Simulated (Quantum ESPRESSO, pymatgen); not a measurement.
**Ba2NiWO6: a ladder of relaxations against experiment**

A determination of Ba2NiWO6 (Kristallografiya 19 386 1974; from the Crystallography Open Database) has the symmetry Fm-3m by its coordinates and, in the standard setting, a = 8.0660 Å; the temperature isn't stated. Of 1 other database entry left by a screen for date, conditions and known doubts (one for each paper, copies merged, outliers from papers on other subjects dropped), 1 agrees within 0.3 % on the edges; its volume differs by -0.1 %. The calculations give a static lattice, without the thermal and zero-point expansion that the measured cell holds, so a cell somewhat smaller than measured can be the better one. The base settings aren't converged: a higher cutoff moves the PBEsol volume by +0.5 %. How near does each level of theory come, and at what cost?

Main program and level: Quantum ESPRESSO 7.5; plane-wave DFT, scalar-relativistic, without spin-orbit coupling; levels PBEsol, vdW-DF-cx, PBEsol+U, rVV10, rev-vdW-DF2 and PBEsol-D3(BJ), program as each step says.

This is a report of a sequence of runs, with most program output left out.

## Step 1: Set-up

Symmetry: Fm-3m, No. 225, cubic system. Conventional cell: a = 8.066 Å, b = 8.066 Å, c = 8.066 Å, α = 90.00°, β = 90.00°, γ = 90.00°. Nearest to Ba lie 12 O at 2.86 Å. Nearest to Ni lie 6 O at 2.18 Å. W has 6 O at 1.86 Å nearest. Nearest to O lie 1 W at 1.86 Å and 1 Ni at 2.18 Å and 4 Ba at 2.86 Å. Farther neighbours and most contacts between anions are not listed.

Structure file:

```cif
data_structure
_symmetry_space_group_name_H-M 'P 1'
_symmetry_Int_Tables_number 1
_cell_length_a 5.7035
_cell_length_b 5.7035
_cell_length_c 5.7035
_cell_angle_alpha 60.000
_cell_angle_beta 60.000
_cell_angle_gamma 60.000
_cell_volume 131.19
loop_
_atom_site_label
_atom_site_type_symbol
_atom_site_fract_x
_atom_site_fract_y
_atom_site_fract_z
_atom_site_occupancy
Ba1 Ba 0.25000 0.25000 0.25000 1
Ba2 Ba 0.75000 0.75000 0.75000 1
Ni3 Ni 0.50000 0.50000 0.50000 1
W4 W 0.00000 0.00000 0.00000 1
O5 O 0.77000 0.23000 0.23000 1
O6 O 0.23000 0.77000 0.23000 1
O7 O 0.23000 0.77000 0.77000 1
O8 O 0.77000 0.23000 0.77000 1
O9 O 0.23000 0.23000 0.77000 1
O10 O 0.77000 0.77000 0.23000 1
```

## Step 2: PBEsol, the base run (Quantum ESPRESSO, GBRV 1.5 ultrasoft)

PBEsol is the base level; it sets the cell against which the other runs are read. The cutoff is 544 eV.

pw.in

```
&control
  calculation = 'vc-relax'
  pseudo_dir = './'
  outdir = './tmp'
  disk_io = 'none'
  tstress = .true.
  tprnfor = .true.
  forc_conv_thr = 3.89e-04
  etot_conv_thr = 1.0e-4
  nstep = 60
/
&system
  ibrav = 0
  nat = 10
  ntyp = 4
  ecutwfc = 40
  ecutrho = 240
  occupations = 'smearing'
  smearing = 'fd'
  degauss = 0.00367
  nspin = 2
  starting_magnetization(2) = 0.40
/
&electrons
  conv_thr = 5.0e-08
  mixing_beta = 0.4
  electron_maxstep = 120
/
&ions
/
&cell
  press_conv_thr = 0.15
/
ATOMIC_SPECIES
  Ba 137.327 ba_pbesol_v1.uspp.F.UPF
  Ni 58.693 ni_pbesol_v1.4.uspp.F.UPF
  W 183.840 w_pbesol_v1.2.uspp.F.UPF
  O 15.999 o_pbesol_v1.2.uspp.F.UPF
CELL_PARAMETERS angstrom
  0.00000000 4.03300000 4.03300000
  4.03300000 0.00000000 4.03300000
  4.03300000 4.03300000 0.00000000
ATOMIC_POSITIONS crystal
  Ba 0.25000000 0.25000000 0.25000000
  Ba 0.75000000 0.75000000 0.75000000
  Ni 0.50000000 0.50000000 0.50000000
  W 0.00000000 0.00000000 0.00000000
  O 0.77000000 0.23000000 0.23000000
  O 0.23000000 0.77000000 0.23000000
  O 0.23000000 0.77000000 0.77000000
  O 0.77000000 0.23000000 0.77000000
  O 0.23000000 0.23000000 0.77000000
  O 0.77000000 0.77000000 0.23000000
K_POINTS automatic
  6 6 6 0 0 0
```

Command:

```
$ OMP_NUM_THREADS=1 mpirun -n 4 pw.x -nk 4 -in pw.in > pw.x.log
```

Wall time 5.4 min (4 MPI ranks of Arm Neoverse V2, shared host); peak memory 1 GiB.

Relaxation path:

```
step  energy less that of the first step (eV)  largest force (eV/Å)  volume (Å³)
   1                                   0.0000                3.5134       131.19
   2                                  -0.6437                0.1241       136.42
   3                                  -0.8151                0.1393       131.94
   4                                  -0.8574                0.0830       128.35
   5                                  -0.8582                0.0188       128.59
   6                                  -0.8582                0.0004       128.59
   7                                  -0.8409                0.0021       128.59
```

```
conventional cell, symmetrised  before  after  change
                         a (Å)   8.066  8.012  -0.7 %
                         b (Å)   8.066  8.012  -0.7 %
                         c (Å)   8.066  8.012  -0.7 %
              volume (Å³/atom)   13.12  12.86  -2.0 %
```

The atoms that moved most (Å, as changes of fractional coordinates times the final cell):

```
atom      dx      dy      dz  length
  O7  -0.091   0.000   0.000   0.091
  O8   0.000  -0.091   0.000   0.091
 O10   0.000   0.000  -0.091   0.091
  O5   0.091   0.000   0.000   0.091
  O9   0.000   0.000   0.091   0.091
  O6   0.000   0.091   0.000   0.091
```

Final coordinates:

```
CELL_PARAMETERS angstrom
0.00000 4.00614 4.00614
4.00614 0.00000 4.00614
4.00614 4.00614 0.00000
ATOMIC_POSITIONS crystal
Ba 0.25000 0.25000 0.25000
Ba 0.75000 0.75000 0.75000
Ni 0.50000 0.50000 0.50000
W 0.00000 0.00000 0.00000
O 0.75869 0.24131 0.24131
O 0.24131 0.75869 0.24131
O 0.24131 0.75869 0.75869
O 0.75869 0.24131 0.75869
O 0.24131 0.24131 0.75869
O 0.75869 0.75869 0.24131
```

Quantum ESPRESSO ends a cell relaxation with one calculation on a basis chosen anew, whose energy isn't comparable with those of the walk. The program keeps the symmetry of the start, so no distortion to lower symmetry was tested.

Conventional cell: a = 8.0123 Å (-0.67 %); volume 12.859 Å³ an atom; total moment 2.00 μB a primitive cell.

PBEsol: volume error -2.0 %. Part of it may come from the ferromagnetic order that the start imposes.

## Step 3: vdW-DF-cx

vdW-DF-cx is a nonlocal functional that holds dispersion in the density itself; it runs on the PBE potentials.

pw.in: that of step 2 with these lines changed.

```diff
@@ -20,2 +20,3 @@
   degauss = 0.00367
+  input_dft = 'vdw-df-cx'
   nspin = 2
@@ -34,6 +35,6 @@
 ATOMIC_SPECIES
-  Ba 137.327 ba_pbesol_v1.uspp.F.UPF
-  Ni 58.693 ni_pbesol_v1.4.uspp.F.UPF
-  W 183.840 w_pbesol_v1.2.uspp.F.UPF
-  O 15.999 o_pbesol_v1.2.uspp.F.UPF
+  Ba 137.327 ba_pbe_v1.uspp.F.UPF
+  Ni 58.693 ni_pbe_v1.4.uspp.F.UPF
+  W 183.840 w_pbe_v1.2.uspp.F.UPF
+  O 15.999 o_pbe_v1.2.uspp.F.UPF
 CELL_PARAMETERS angstrom
```

It took 6.3 min on 4 MPI ranks; peak memory 1.1 GiB; 25 min of CPU time.

Conventional cell: a = 8.0329 Å (-0.41 %); volume 12.958 Å³ an atom; total moment 2.00 μB a primitive cell.

vdW-DF-cx: volume error -1.2 %, against -2.0 % for PBEsol; the edges move by 0.26 % at most.

## Step 4: PBEsol+U (Ni 6 eV)

A Hubbard U localises the open shell, which usually raises moments and volume.

pw.in: that of step 3 with these lines changed.

```diff
@@ -20,3 +20,2 @@
   degauss = 0.00367
-  input_dft = 'vdw-df-cx'
   nspin = 2
@@ -35,6 +34,6 @@
 ATOMIC_SPECIES
-  Ba 137.327 ba_pbe_v1.uspp.F.UPF
-  Ni 58.693 ni_pbe_v1.4.uspp.F.UPF
-  W 183.840 w_pbe_v1.2.uspp.F.UPF
-  O 15.999 o_pbe_v1.2.uspp.F.UPF
+  Ba 137.327 ba_pbesol_v1.uspp.F.UPF
+  Ni 58.693 ni_pbesol_v1.4.uspp.F.UPF
+  W 183.840 w_pbesol_v1.2.uspp.F.UPF
+  O 15.999 o_pbesol_v1.2.uspp.F.UPF
 CELL_PARAMETERS angstrom
@@ -56 +55,3 @@
   6 6 6 0 0 0
+HUBBARD ortho-atomic
+  U Ni-3d 6
```

Elapsed: 6.8 min, on 4 MPI ranks; peak memory 1 GiB.

Conventional cell: a = 8.0475 Å (-0.23 %); volume 13.029 Å³ an atom; total moment 2.00 μB a primitive cell.

PBEsol+U (Ni 6 eV): volume error -0.7 %, against -2.0 % for PBEsol; the edges move by 0.44 % at most.

## Step 5: rVV10

rVV10 joins a stiff exchange to a nonlocal correlation term; it runs on the PBE potentials.

pw.in: that of step 4 with these lines changed.

```diff
@@ -20,2 +20,3 @@
   degauss = 0.00367
+  input_dft = 'rvv10'
   nspin = 2
@@ -34,6 +35,6 @@
 ATOMIC_SPECIES
-  Ba 137.327 ba_pbesol_v1.uspp.F.UPF
-  Ni 58.693 ni_pbesol_v1.4.uspp.F.UPF
-  W 183.840 w_pbesol_v1.2.uspp.F.UPF
-  O 15.999 o_pbesol_v1.2.uspp.F.UPF
+  Ba 137.327 ba_pbe_v1.uspp.F.UPF
+  Ni 58.693 ni_pbe_v1.4.uspp.F.UPF
+  W 183.840 w_pbe_v1.2.uspp.F.UPF
+  O 15.999 o_pbe_v1.2.uspp.F.UPF
 CELL_PARAMETERS angstrom
@@ -55,3 +56 @@
   6 6 6 0 0 0
-HUBBARD ortho-atomic
-  U Ni-3d 6
```

Wall time 6.6 min (4 MPI ranks); peak memory 1.1 GiB; 26 min of CPU time.

Conventional cell: a = 8.1420 Å (+0.94 %); volume 13.494 Å³ an atom; total moment 2.00 μB a primitive cell.

The last calculation, on a fresh basis, leaves +0.32 GPa. That residue limits the comparison, and a cutoff test may show a larger error.

rVV10: volume error +2.9 %, against -2.0 % for PBEsol; the edges move by 1.62 % at most.

## Step 6: rev-vdW-DF2

rev-vdW-DF2 pairs the second vdW-DF kernel with a softer exchange; it runs on the PBE potentials.

pw.in: that of step 5 with these lines changed.

```diff
@@ -20,3 +20,3 @@
   degauss = 0.00367
-  input_dft = 'rvv10'
+  input_dft = 'vdw-df2-b86r'
   nspin = 2
```

Wall time 6.8 min (4 MPI ranks); peak memory 1.1 GiB.

Conventional cell: a = 8.0721 Å (+0.08 %); volume 13.149 Å³ an atom; total moment 2.00 μB a primitive cell.

rev-vdW-DF2: volume error +0.2 %, against -2.0 % for PBEsol; the edges move by 0.75 % at most.

## Step 7: PBEsol (QE, PseudoDojo)

Quantum ESPRESSO runs PBEsol again with another set of potentials, PseudoDojo 0.4.1 norm-conserving, and a cutoff of 1143 eV that wasn't tested.

pw.in: that of step 6 with these lines changed.

```diff
@@ -15,4 +15,4 @@
   ntyp = 4
-  ecutwfc = 40
-  ecutrho = 240
+  ecutwfc = 84
+  ecutrho = 336
   occupations = 'smearing'
@@ -20,3 +20,2 @@
   degauss = 0.00367
-  input_dft = 'vdw-df2-b86r'
   nspin = 2
@@ -35,6 +34,6 @@
 ATOMIC_SPECIES
-  Ba 137.327 ba_pbe_v1.uspp.F.UPF
-  Ni 58.693 ni_pbe_v1.4.uspp.F.UPF
-  W 183.840 w_pbe_v1.2.uspp.F.UPF
-  O 15.999 o_pbe_v1.2.uspp.F.UPF
+  Ba 137.327 Ba.upf
+  Ni 58.693 Ni.upf
+  W 183.840 W.upf
+  O 15.999 O.upf
 CELL_PARAMETERS angstrom
```

Run time: 9.6 min. Hardware: 4 MPI ranks; peak memory 1.1 GiB; 38 min of CPU time.

Conventional cell: a = 8.0000 Å (-0.82 %); volume 12.800 Å³ an atom; total moment 2.00 μB a primitive cell.

PBEsol (QE, PseudoDojo): volume error -2.4 %, against -2.0 % for PBEsol; the edges move by 0.15 % at most.

## Step 8: PBEsol-D3(BJ)

A dispersion term is added to PBEsol, to see how much it pulls the cell in.

pw.in: that of step 7 with these lines changed.

```diff
@@ -15,4 +15,4 @@
   ntyp = 4
-  ecutwfc = 84
-  ecutrho = 336
+  ecutwfc = 40
+  ecutrho = 240
   occupations = 'smearing'
@@ -20,2 +20,5 @@
   degauss = 0.00367
+  vdw_corr = 'dft-d3'
+  dftd3_version = 4
+  dftd3_threebody = .false.
   nspin = 2
@@ -34,6 +37,6 @@
 ATOMIC_SPECIES
-  Ba 137.327 Ba.upf
-  Ni 58.693 Ni.upf
-  W 183.840 W.upf
-  O 15.999 O.upf
+  Ba 137.327 ba_pbesol_v1.uspp.F.UPF
+  Ni 58.693 ni_pbesol_v1.4.uspp.F.UPF
+  W 183.840 w_pbesol_v1.2.uspp.F.UPF
+  O 15.999 o_pbesol_v1.2.uspp.F.UPF
 CELL_PARAMETERS angstrom
```

Run time: 5.3 min. Hardware: 4 MPI ranks; peak memory 1 GiB; 21 min of CPU time.

Conventional cell: a = 7.9606 Å (-1.31 %); volume 12.612 Å³ an atom; total moment 2.00 μB a primitive cell.

The last calculation, on a fresh basis, leaves -0.30 GPa. That residue limits the comparison, and a cutoff test may show a larger error.

PBEsol-D3(BJ): volume error -3.9 %, against -2.0 % for PBEsol; the edges move by 0.65 % at most.

## Step 9: Side by side

```
                    run  Δa (%)  ΔV (%)  largest atom shift from the start (Å)  wall time
                 PBEsol   -0.67    -2.0                                  0.091    5.4 min
              vdW-DF-cx   -0.41    -1.2                                  0.090    6.3 min
     PBEsol+U (Ni 6 eV)   -0.23    -0.7                                  0.079    6.8 min
                  rVV10   +0.94    +2.9                                  0.084    6.6 min
            rev-vdW-DF2   +0.08    +0.2                                  0.086    6.8 min
PBEsol (QE, PseudoDojo)   -0.82    -2.4                                  0.087    9.6 min
          PBEsol-D3(BJ)   -1.31    -3.9                                  0.097    5.3 min
```

Shifts are changes of fractional coordinates times the final cell. Quantum ESPRESSO times are on 4 MPI ranks of Arm Neoverse V2, shared host.

## Step 10: Outcome

| Property | Result |
| --- | --- |
| measured volume | 13.119 Å³ an atom |
| range over the levels shown, base settings | -3.9 to +2.9 % |
| a, rev-vdW-DF2 | 8.0721 Å (measured 8.0660 Å) |

**Reading.** Among the levels shown here at base settings, second runs of a level in another program or with other potentials apart, nearest the measured volume is rev-vdW-DF2 (+0.2 %) and furthest PBEsol-D3(BJ) (-3.9 %). Thermal and zero-point motion add to the measured volume, from a few tenths of a percent in stiff or open networks to a few percent in soft salts, soft metals and crystals of the lightest elements, and a static lattice lacks it, so the fair target lies somewhat below the measured value, by an amount that wasn't calculated. The order among levels that lie close together is therefore not settled, and convergence was looked at for the base level at most. Dispersion changes the volume by -1.9 points in PBEsol-D3(BJ). PBEsol (QE, PseudoDojo) lands -0.4 points from the PBEsol run with GBRV potentials; its own cutoff and mesh weren't tested, and the base cutoff isn't converged. The U moves the volume by +1.3 points, the total moment from 2.00 to 2.00 μB and the absolute one from 2.13 to 2.07 μB; what a given U does depends on the projectors. All magnetic runs start ferromagnetic and no other order was tried. Where the real compound is an antiferromagnet or a paramagnet, as most 3d oxides, halides and chalcogenides are, the errors mix the functional with the wrong order and are no fair test of it. A further PBEsol run with a higher cutoff moved an edge by 0.17 % and the volume by +0.5 %, so the base settings aren't converged to better than that, and agreement or rank within it isn't safe. No run shown here has spin-orbit coupling, which can matter for elements this heavy. Among the Quantum ESPRESSO levels shown, wall times run from 5.3 min (PBEsol-D3(BJ)) to 6.8 min (rev-vdW-DF2); they depend on the number of relaxation steps and on a shared host as well as on the functional. The series held 9 more runs that this account leaves out, of which 2 used unsound settings on purpose. A further level at base settings is among them, so «nearest», «furthest» and the ranges hold for the levels shown alone.

[Logs are printed without paths, hosts, clocks, repeated set-up lines and the standing remarks that a program may print on its own settings, such as how far it seeks lower states.]

[Hosts, paths, dates, database ids (printed as entryN), source tags and the programs' standing remarks are cut or masked in the printed files.]

[Quantum ESPRESSO's closing line is left out.]
